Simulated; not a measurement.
# Preparing BaLiF3 (Pm-3m) as a host crystal, part 2 of 2

Aim: the runs on the perfect crystal BaLiF3 (Pm-3m) that a defect calculation needs first.

Plane-wave PAW DFT, PBEsol; relaxation of the defect-free supercell in its symmetry (the session's first sound run).

So far: The structure; Defect free supercell relaxed in its symmetry.

**3. Defect free supercell relaxed from displaced atoms**

This step: plane-wave PAW DFT, PBEsol; relaxation of the defect-free supercell from random displacements, a test of the host's stability.

File pristine.rattled/input.yaml:

```yaml
crystal:
  lattice:
    - [7.9172208856, 0.0, 0.0]
    - [0.0, 7.9172208856, 0.0]
    - [0.0, 0.0, 7.9172208856]
  atoms:
    - { symbol: Ba, position: [0.0, 0.0, 0.0] }
    - { symbol: Li, position: [0.25, 0.25, 0.25] }
    - { symbol: F, position: [0.0, 0.25, 0.25] }
    - { symbol: F, position: [0.25, 0.25, 0.0] }
    - { symbol: F, position: [0.25, 0.0, 0.25] }
    - { symbol: Ba, position: [0.0, 0.0, 0.5] }
    - { symbol: Li, position: [0.25, 0.25, 0.75] }
    - { symbol: F, position: [0.0, 0.25, 0.75] }
    - { symbol: F, position: [0.25, 0.25, 0.5] }
    - { symbol: F, position: [0.25, 0.0, 0.75] }
    - { symbol: Ba, position: [0.0, 0.5, 0.0] }
    - { symbol: Li, position: [0.25, 0.75, 0.25] }
    - { symbol: F, position: [0.0, 0.75, 0.25] }
    - { symbol: F, position: [0.25, 0.75, 0.0] }
    - { symbol: F, position: [0.25, 0.5, 0.25] }
    - { symbol: Ba, position: [0.0, 0.5, 0.5] }
    - { symbol: Li, position: [0.25, 0.75, 0.75] }
    - { symbol: F, position: [0.0, 0.75, 0.75] }
    - { symbol: F, position: [0.25, 0.75, 0.5] }
    - { symbol: F, position: [0.25, 0.5, 0.75] }
    - { symbol: Ba, position: [0.5, 0.0, 0.0] }
    - { symbol: Li, position: [0.75, 0.25, 0.25] }
    - { symbol: F, position: [0.5, 0.25, 0.25] }
    - { symbol: F, position: [0.75, 0.25, 0.0] }
    - { symbol: F, position: [0.75, 0.0, 0.25] }
    - { symbol: Ba, position: [0.5, 0.0, 0.5] }
    - { symbol: Li, position: [0.75, 0.25, 0.75] }
    - { symbol: F, position: [0.5, 0.25, 0.75] }
    - { symbol: F, position: [0.75, 0.25, 0.5] }
    - { symbol: F, position: [0.75, 0.0, 0.75] }
    - { symbol: Ba, position: [0.5, 0.5, 0.0] }
    - { symbol: Li, position: [0.75, 0.75, 0.25] }
    - { symbol: F, position: [0.5, 0.75, 0.25] }
    - { symbol: F, position: [0.75, 0.75, 0.0] }
    - { symbol: F, position: [0.75, 0.5, 0.25] }
    - { symbol: Ba, position: [0.5, 0.5, 0.5] }
    - { symbol: Li, position: [0.75, 0.75, 0.75] }
    - { symbol: F, position: [0.5, 0.75, 0.75] }
    - { symbol: F, position: [0.75, 0.75, 0.5] }
    - { symbol: F, position: [0.75, 0.5, 0.75] }
basis:
  ecutwfc: 420
  xc_grid: 2
hamiltonian:
  xc: pbesol
kpoints:
  mp_grid: { grid: [1, 1, 1] }
scf:
  occupations: { method: fermi_dirac, width: 0.01 }
  max_iter: 100
  lower_state_search: "off"
output:
  forces: true
relax:
  f_tol: 0.015
  max_steps: 120
  random_displacement: { amplitude: 0.06, seed: 907 }
checkpoint:
  write: "../pristine.rattled.run"
  compress: false
  write_wavefunctions: false
  write_every: 100000
```

On the command line:

```bash
dft run input.yaml --threads 4 --pin off --max-ram 9420MiB --backend cpu --events-out ev --progress --plain --runs-dir out
```

Numbers of over 12 decimals in the logs are rounded to 6 here.

Log:

```text
[...]
Crystal: 40 atoms, lattice volume = 496.270 Å³
Basis set: ecut = 420 eV, 9771 PW (Γ), exchange–correlation on 108×108×108 points (8 copies of the dense FFT grid, shifted against one another)
Bands: 176, of which v1, the nominal top of the filled ones, is band 136 counted from 1 (135 counted from 0)
Symmetry: 1 space group operations
k-points: 1
[...]
SCF iter   1: F=—  HF=-67808.846186 eV  |F-HF|=—  |Δ(HF+E_count)|=         —  Δρ=1.42e-2  dr2=6.27e-1  ethr=1.77e-3  ⟨swp⟩=6.0  Hψ=755  notcnv=0  defer=26
[...]
SCF iter   6: F=-67808.664366 eV  HF=-67808.664365 eV  |F-HF|=8.82e-7  |Δ(HF+E_count)|=   2.29e-6  Δρ=1.56e-5  dr2=7.27e-7  ethr=2.07e-9  ⟨swp⟩=4.0  Hψ=588  notcnv=0
SCF 1 converged in 6 iterations: F = -67808.664366 eV  dr2 = 7.27e-7
[...]
relax step   1: F+E_penalty+E_count = -67808.66436629 eV  Δ(F+E_penalty+E_count) = +0.000e0 eV  max|allowed force component| = 4.689e-1 eV/Å  Δτ_max = 0.0000 Å  (6 SCF iters, dr2 threshold 5.63e-6 eV, accepted)
[... the SCF cycles and remarks between the steps are left out from here to the last step ...]
relax step   2: F+E_penalty+E_count = -67808.46125608 eV  Δ(F+E_penalty+E_count) = +2.031e-1 eV  max|allowed force component| = 1.175e0 eV/Å  Δτ_max = 0.1951 Å  (7 SCF iters, dr2 threshold 1.37e-5 eV, rejected (line search))
iter 1 solved again at ethr=3.95e-4 eV; its pass at ethr=3.10e-3 eV (dr2=1.07e0 eV) is discarded
[...]
SCF iter   9: F=-67808.959125 eV  HF=-67808.959125 eV  |F-HF|=6.63e-8  |Δ(HF+E_count)|=   1.02e-7  Δρ=5.24e-6  dr2=8.12e-8  ethr=3.68e-11  ⟨swp⟩=4.0  Hψ=588  notcnv=0
SCF 3 converged in 9 iterations: F = -67808.959125 eV  dr2 = 8.12e-8
relax step   3: F+E_penalty+E_count = -67808.95912498 eV  Δ(F+E_penalty+E_count) = -2.948e-1 eV  max|allowed force component| = 1.333e-2 eV/Å  Δτ_max = 0.0722 Å  (9 SCF iters, accepted)
SCF converged after 9 iterations
Free energy (F): -67808.959125 eV
[...]
Internal energy: -67808.959125 eV  (E = F + TS)
E sigma→0 (E₀):  -67808.959125 eV
Fermi energy:    8.367689 eV
[...]
--- Forces (eV/Å), atoms counted from 1 ---
  atom   1  Ba     0.00550569    -0.00455092    -0.00640508
  atom   2  Li    -0.00185348    -0.00786990     0.00740510
  atom   3  F      0.00196086     0.00417608    -0.01188449
  atom   4  F      0.00286249     0.00117214     0.00190093
  atom   5  F      0.00309320    -0.00003486    -0.00552966
  atom   6  Ba    -0.00847241     0.00306276     0.00320961
  atom   7  Li    -0.00048107    -0.00269498    -0.00938694
  atom   8  F     -0.00320927    -0.00528823    -0.00713043
  atom   9  F      0.01107146     0.00156212     0.00287206
  atom  10  F     -0.00623254    -0.00396007     0.00661112
  atom  11  Ba     0.00136683    -0.00039150    -0.01272180
  atom  12  Li     0.00428415    -0.00952912     0.00050807
  atom  13  F      0.00355026     0.00647062     0.00466580
  atom  14  F      0.00330711     0.00332726     0.00228965
  atom  15  F     -0.00602436    -0.00312437    -0.00546074
  atom  16  Ba     0.00540387    -0.00302596     0.00727432
  atom  17  Li    -0.00179019    -0.00546332     0.00509923
  atom  18  F     -0.00455912     0.00909289     0.00123079
  atom  19  F      0.00261954     0.00279372     0.00356827
  atom  20  F      0.00349391     0.00475748     0.00353425
  atom  21  Ba    -0.00147020    -0.01198812     0.00135547
  atom  22  Li     0.00754649    -0.00233934     0.00763125
  atom  23  F      0.00088728    -0.01005318     0.00861702
  atom  24  F     -0.00066645     0.00392324     0.00111664
  atom  25  F     -0.00373230     0.01108880    -0.00034425
  atom  26  Ba    -0.00187866     0.00117943    -0.00135864
  atom  27  Li     0.00624867    -0.01028677    -0.00633816
  atom  28  F      0.00076354     0.00020863     0.00266714
  atom  29  F     -0.00524411     0.00056381    -0.00015039
  atom  30  F      0.00405931    -0.00319743     0.00141179
  atom  31  Ba    -0.00301972     0.01332504     0.00855892
  atom  32  Li    -0.00322270    -0.00827751     0.00566096
  atom  33  F      0.00267827     0.00926670    -0.00715163
  atom  34  F     -0.00881243     0.01074247    -0.00372312
  atom  35  F      0.00716278    -0.00895393    -0.00412607
  atom  36  Ba    -0.00318741    -0.00490960    -0.00460908
  atom  37  Li     0.00069984    -0.00225480     0.00277869
  atom  38  F     -0.00392245     0.01025992    -0.00873975
  atom  39  F     -0.00727247     0.00158800    -0.00216263
  atom  40  F     -0.00332651     0.00937670     0.00750481
  max |Σ_I F_I| component: 2.56e-4 eV/Å
--- Relaxed structure (3 steps of the walk, 2 accepted, 0 SCFs on fresh bases) ---
  F+E_penalty+E_count = -67808.95912498 eV   max|allowed force component| = 1.333e-2 eV/Å
  atoms:
    - { symbol: Ba, position: [-0.000872, 0.001114, -0.000761] }
    - { symbol: Li, position: [0.249329, 0.251351, 0.248968] }
    - { symbol: F, position: [-0.000881, 0.251398, 0.249317] }
    - { symbol: F, position: [0.249295, 0.250257, -0.000844] }
    - { symbol: F, position: [0.248725, 0.001036, 0.249840] }
    - { symbol: Ba, position: [-0.000301, 0.001025, 0.499134] }
    - { symbol: Li, position: [0.249205, 0.251155, 0.749339] }
    - { symbol: F, position: [-0.000630, 0.250260, 0.749755] }
    - { symbol: F, position: [0.248807, 0.251506, 0.499011] }
    - { symbol: F, position: [0.250511, 0.001014, 0.748220] }
    - { symbol: Ba, position: [-0.000621, 0.501129, -0.000545] }
    - { symbol: Li, position: [0.249277, 0.751305, 0.249056] }
    - { symbol: F, position: [-0.000678, 0.750215, 0.249020] }
    - { symbol: F, position: [0.249179, 0.751583, -0.000964] }
    - { symbol: F, position: [0.250007, 0.501066, 0.248627] }
    - { symbol: Ba, position: [-0.000837, 0.500990, 0.499035] }
    - { symbol: Li, position: [0.249397, 0.751031, 0.748955] }
    - { symbol: F, position: [-0.000454, 0.751413, 0.749034] }
    - { symbol: F, position: [0.249399, 0.750403, 0.499058] }
    - { symbol: F, position: [0.248567, 0.500812, 0.749555] }
    - { symbol: Ba, position: [0.499257, 0.001116, -0.000969] }
    - { symbol: Li, position: [0.748979, 0.251081, 0.248948] }
    - { symbol: F, position: [0.499258, 0.250726, 0.248828] }
    - { symbol: F, position: [0.749126, 0.251624, -0.000826] }
    - { symbol: F, position: [0.749845, 0.000648, 0.248106] }
    - { symbol: Ba, position: [0.499545, 0.001053, 0.499138] }
    - { symbol: Li, position: [0.749237, 0.251295, 0.749255] }
    - { symbol: F, position: [0.499272, 0.251713, 0.748957] }
    - { symbol: F, position: [0.749483, 0.249902, 0.499055] }
    - { symbol: F, position: [0.748410, 0.000958, 0.750047] }
    - { symbol: Ba, position: [0.499379, 0.500794, -0.001139] }
    - { symbol: Li, position: [0.749389, 0.751161, 0.248930] }
    - { symbol: F, position: [0.499283, 0.751359, 0.249279] }
    - { symbol: F, position: [0.749861, 0.749573, -0.000884] }
    - { symbol: F, position: [0.748452, 0.501122, 0.250119] }
    - { symbol: Ba, position: [0.499306, 0.501206, 0.499101] }
    - { symbol: Li, position: [0.749550, 0.750899, 0.749045] }
    - { symbol: F, position: [0.499561, 0.749716, 0.749551] }
    - { symbol: F, position: [0.749623, 0.751856, 0.499233] }
    - { symbol: F, position: [0.750210, 0.500605, 0.747938] }
```

It took 6.6 s on 4 threads of Arm Neoverse V1, shared host; peak memory 0.6 GiB; 24 s of CPU time.

Relaxation path:

| step | energy less that of the first step (eV) | largest force component (eV/Å) |
| --- | --- | --- |
| 1 | 0.0000 | 0.4689 |
| 2 | 0.2031 | 1.1753 |
| 3 | -0.2948 | 0.0133 |

Relaxation step 2 was tried and not accepted.

The atoms that moved most (Å, from the sites as typed, ahead of the random displacement, the mean shift of all atoms taken out):

| atom | dx | dy | dz | length |
| --- | --- | --- | --- | --- |
| F40 | 0.007 | -0.003 | -0.009 | 0.012 |
| F34 | 0.004 | -0.011 | 0.000 | 0.012 |
| F10 | 0.009 | 0.000 | -0.007 | 0.012 |
| F35 | -0.007 | 0.001 | 0.008 | 0.011 |
| F38 | 0.002 | -0.010 | 0.003 | 0.011 |
| F30 | -0.007 | 0.000 | 0.007 | 0.010 |
| F25 | 0.004 | -0.002 | -0.008 | 0.009 |
| F29 | 0.001 | -0.008 | 0.000 | 0.008 |

Final coordinates:

```xyz
40
Lattice="7.9172 0.0000 0.0000 0.0000 7.9172 0.0000 0.0000 0.0000 7.9172" Properties=species:S:1:pos:R:3 pbc="T T T"
Ba   -0.0069    0.0088   -0.0060
Li    1.9740    1.9900    1.9711
F    -0.0070    1.9904    1.9739
F     1.9737    1.9813   -0.0067
F     1.9692    0.0082    1.9780
Ba   -0.0024    0.0081    3.9518
Li    1.9730    1.9885    5.9327
F    -0.0050    1.9814    5.9360
F     1.9699    1.9912    3.9508
F     1.9834    0.0080    5.9238
Ba   -0.0049    3.9676   -0.0043
Li    1.9736    5.9483    1.9718
F    -0.0054    5.9396    1.9715
F     1.9728    5.9504   -0.0076
F     1.9794    3.9671    1.9684
Ba   -0.0066    3.9665    3.9510
Li    1.9745    5.9461    5.9296
F    -0.0036    5.9491    5.9303
F     1.9745    5.9411    3.9512
F     1.9680    3.9650    5.9344
Ba    3.9527    0.0088   -0.0077
Li    5.9298    1.9879    1.9710
F     3.9527    1.9851    1.9700
F     5.9310    1.9922   -0.0065
F     5.9367    0.0051    1.9643
Ba    3.9550    0.0083    3.9518
Li    5.9319    1.9896    5.9320
F     3.9528    1.9929    5.9297
F     5.9338    1.9785    3.9511
F     5.9253    0.0076    5.9383
Ba    3.9537    3.9649   -0.0090
Li    5.9331    5.9471    1.9708
F     3.9529    5.9487    1.9736
F     5.9368    5.9345   -0.0070
F     5.9257    3.9675    1.9802
Ba    3.9531    3.9682    3.9515
Li    5.9344    5.9450    5.9304
F     3.9551    5.9357    5.9344
F     5.9349    5.9526    3.9525
F     5.9396    3.9634    5.9216
```

The relaxation ends 7.4 meV an atom lower than the displaced start, with a largest force component of 0.013 eV/Å.

**4. Host on a dense mesh**

This step: plane-wave PAW DFT, PBEsol; single point of the defect-free host, a test of the k-point sampling.

System of this step: BaLiF3 (Pm-3m). The structure is cubic, space group Pm-3m (No. 221). Conventional cell: a = 3.959 Å, b = 3.959 Å, c = 3.959 Å, α = 90.00°, β = 90.00°, γ = 90.00°. Ba has 12 F at 2.80 Å nearest. Li has 6 F at 1.98 Å nearest. Nearest to F lie 2 Li at 1.98 Å and 4 Ba at 2.80 Å. Farther neighbours and most contacts between anions are not listed.

File dense/input.yaml:

```yaml
crystal:
  lattice:
    - [3.9586104428, 0.0, 0.0]
    - [0.0, 3.9586104428, 0.0]
    - [0.0, 0.0, 3.9586104428]
  atoms:
    - { symbol: Ba, position: [0.0, 0.0, 0.0] }
    - { symbol: Li, position: [0.5, 0.5, 0.5] }
    - { symbol: F, position: [0.0, 0.5, 0.5] }
    - { symbol: F, position: [0.5, 0.5, 0.0] }
    - { symbol: F, position: [0.5, 0.0, 0.5] }
basis:
  ecutwfc: 420
  xc_grid: 2
hamiltonian:
  xc: pbesol
kpoints:
  mp_grid: { grid: [7, 7, 7] }
scf:
  occupations: { method: fermi_dirac, width: 0.01 }
  max_iter: 100
  lower_state_search: "off"
checkpoint:
  write: "../dense.run"
  compress: false
  write_wavefunctions: false
  write_every: 100000
```

Log:

```text
[...]
Crystal: 5 atoms, lattice volume = 62.034 Å³
Basis set: ecut = 420 eV, 1213 PW (Γ), exchange–correlation on 54×54×54 points (8 copies of the dense FFT grid, shifted against one another)
Bands: 22, of which v1, the nominal top of the filled ones, is band 17 counted from 1 (16 counted from 0)
Symmetry: 48 space group operations
[...]
k-points: 20 of 343
[...]
SCF iter   1: F=—  HF=-8476.194936 eV  |F-HF|=—  |Δ(HF+E_count)|=         —  Δρ=1.47e-2  dr2=8.40e-2  ethr=1.77e-3  ⟨swp⟩=10.3  Hψ=2913  notcnv=0
[...]
SCF iter   3: F=—  HF=-8476.167842 eV  |F-HF|=—  |Δ(HF+E_count)|=   1.09e-4  Δρ=1.01e-3  dr2=4.13e-4  ethr=3.58e-6  ⟨swp⟩=2.0  Hψ=840  notcnv=0
automatic band count: iteration 3 solves 21 bands in place of 22: the levels show a gap, and the empty bands left out lie too high to hold charge; the band table lists the bands solved (type scf.n_extra_bands for more)
SCF iter   4: F=—  HF=-8476.167912 eV  |F-HF|=—  |Δ(HF+E_count)|=   6.92e-5  Δρ=2.60e-4  dr2=2.45e-5  ethr=1.21e-6  ⟨swp⟩=2.0  Hψ=816  notcnv=0
[...]
SCF iter   6: F=-8476.168479 eV  HF=-8476.168479 eV  |F-HF|=3.53e-10  |Δ(HF+E_count)|=   6.80e-7  Δρ=5.25e-6  dr2=1.62e-8  ethr=2.94e-10  ⟨swp⟩=3.1  Hψ=974  notcnv=0
SCF 1 converged in 6 iterations: F = -8476.168479 eV  dr2 = 1.62e-8
[...]
SCF converged after 6 iterations
Free energy (F): -8476.168479 eV
[...]
Internal energy: -8476.168479 eV  (E = F + TS)
E sigma→0 (E₀):  -8476.168479 eV
Fermi energy:    8.363547 eV
[...]
```

Elapsed: 0.65 s, on 4 threads; peak memory 0.33 GiB; 1.9 s of CPU time.

**5. Defect free supercell at the zone centre**

The supercell is run at the zone centre, to see how far that sampling misses the dense mesh.

System of this step: BaLiF3 (Pm-3m). Symmetry: Pm-3m, No. 221, cubic system. The conventional cell has a = 3.959 Å, b = 3.959 Å, c = 3.959 Å, α = 90.00°, β = 90.00°, γ = 90.00°. Nearest to Ba lie 12 F at 2.80 Å. Li has 6 F at 1.98 Å nearest. F has 2 Li at 1.98 Å and 4 Ba at 2.80 Å nearest. Farther neighbours and most contacts between anions are not listed.

pristine.sampling_gamma/input.yaml, as its differences from pristine.rattled/input.yaml of step 3:

```diff
@@ -57,10 +57,4 @@
   lower_state_search: "off"
-output:
-  forces: true
-relax:
-  f_tol: 0.015
-  max_steps: 120
-  random_displacement: { amplitude: 0.06, seed: 907 }
 checkpoint:
-  write: "../pristine.rattled.run"
+  write: "../pristine.sampling_gamma.run"
   compress: false
```

Log:

```text
[...]
Crystal: 40 atoms, lattice volume = 496.270 Å³
Basis set: ecut = 420 eV, 9771 PW (Γ), exchange–correlation on 108×108×108 points (8 copies of the dense FFT grid, shifted against one another)
Bands: 176, of which v1, the nominal top of the filled ones, is band 136 counted from 1 (135 counted from 0)
Symmetry: 384 space group operations
[...]
k-points: 1
[...]
SCF iter   1: F=—  HF=-67809.140311 eV  |F-HF|=—  |Δ(HF+E_count)|=         —  Δρ=1.42e-2  dr2=6.30e-1  ethr=1.77e-3  ⟨swp⟩=6.0  Hψ=749  notcnv=0  defer=16
[...]
SCF iter   8: F=-67808.959703 eV  HF=-67808.959703 eV  |F-HF|=1.27e-9  |Δ(HF+E_count)|=   6.24e-9  Δρ=6.99e-7  dr2=3.71e-9  ethr=3.68e-11  ⟨swp⟩=3.0  Hψ=362  notcnv=0
SCF 1 converged in 8 iterations: F = -67808.959703 eV  dr2 = 3.71e-9
[...]
SCF converged after 8 iterations
Free energy (F): -67808.959703 eV
[...]
Internal energy: -67808.959703 eV  (E = F + TS)
E sigma→0 (E₀):  -67808.959703 eV
Fermi energy:    8.367577 eV
[...]
```

It took 2.3 s on 4 threads; peak memory 0.59 GiB; 8.1 s of CPU time.

**6. What came out**

| Item | Value |
| --- | --- |
| supercell relaxed in its symmetry less the displaced and relaxed one | -0.001 eV |
| energy an atom at the zone centre alone less that on the dense mesh | 0.010 eV |

In words: Step 3: The energy fell by 0.295 eV from the randomly displaced start; against the sites as typed, F40 ends farthest off, by 0.01 Å, once the mean shift is taken out. The displaced cell ends within 0.01 eV of the symmetric one relaxed in its symmetry, so no lower structure shows in this supercell. All at zero temperature.

[Logs are printed without paths, hosts, clocks, repeated set-up lines and the standing remarks that a program may print on its own settings, such as how far it seeks lower states.]

[Hosts, paths, dates, database ids (printed as entryN), source tags and the programs' standing remarks are cut or masked in the printed files.]

[Runs of the host that timed out are not shown.]

[For some hosts the program warned that the k-mesh of the response run may be too coarse for force constants and the static dielectric constant; such warnings are not always shown.]
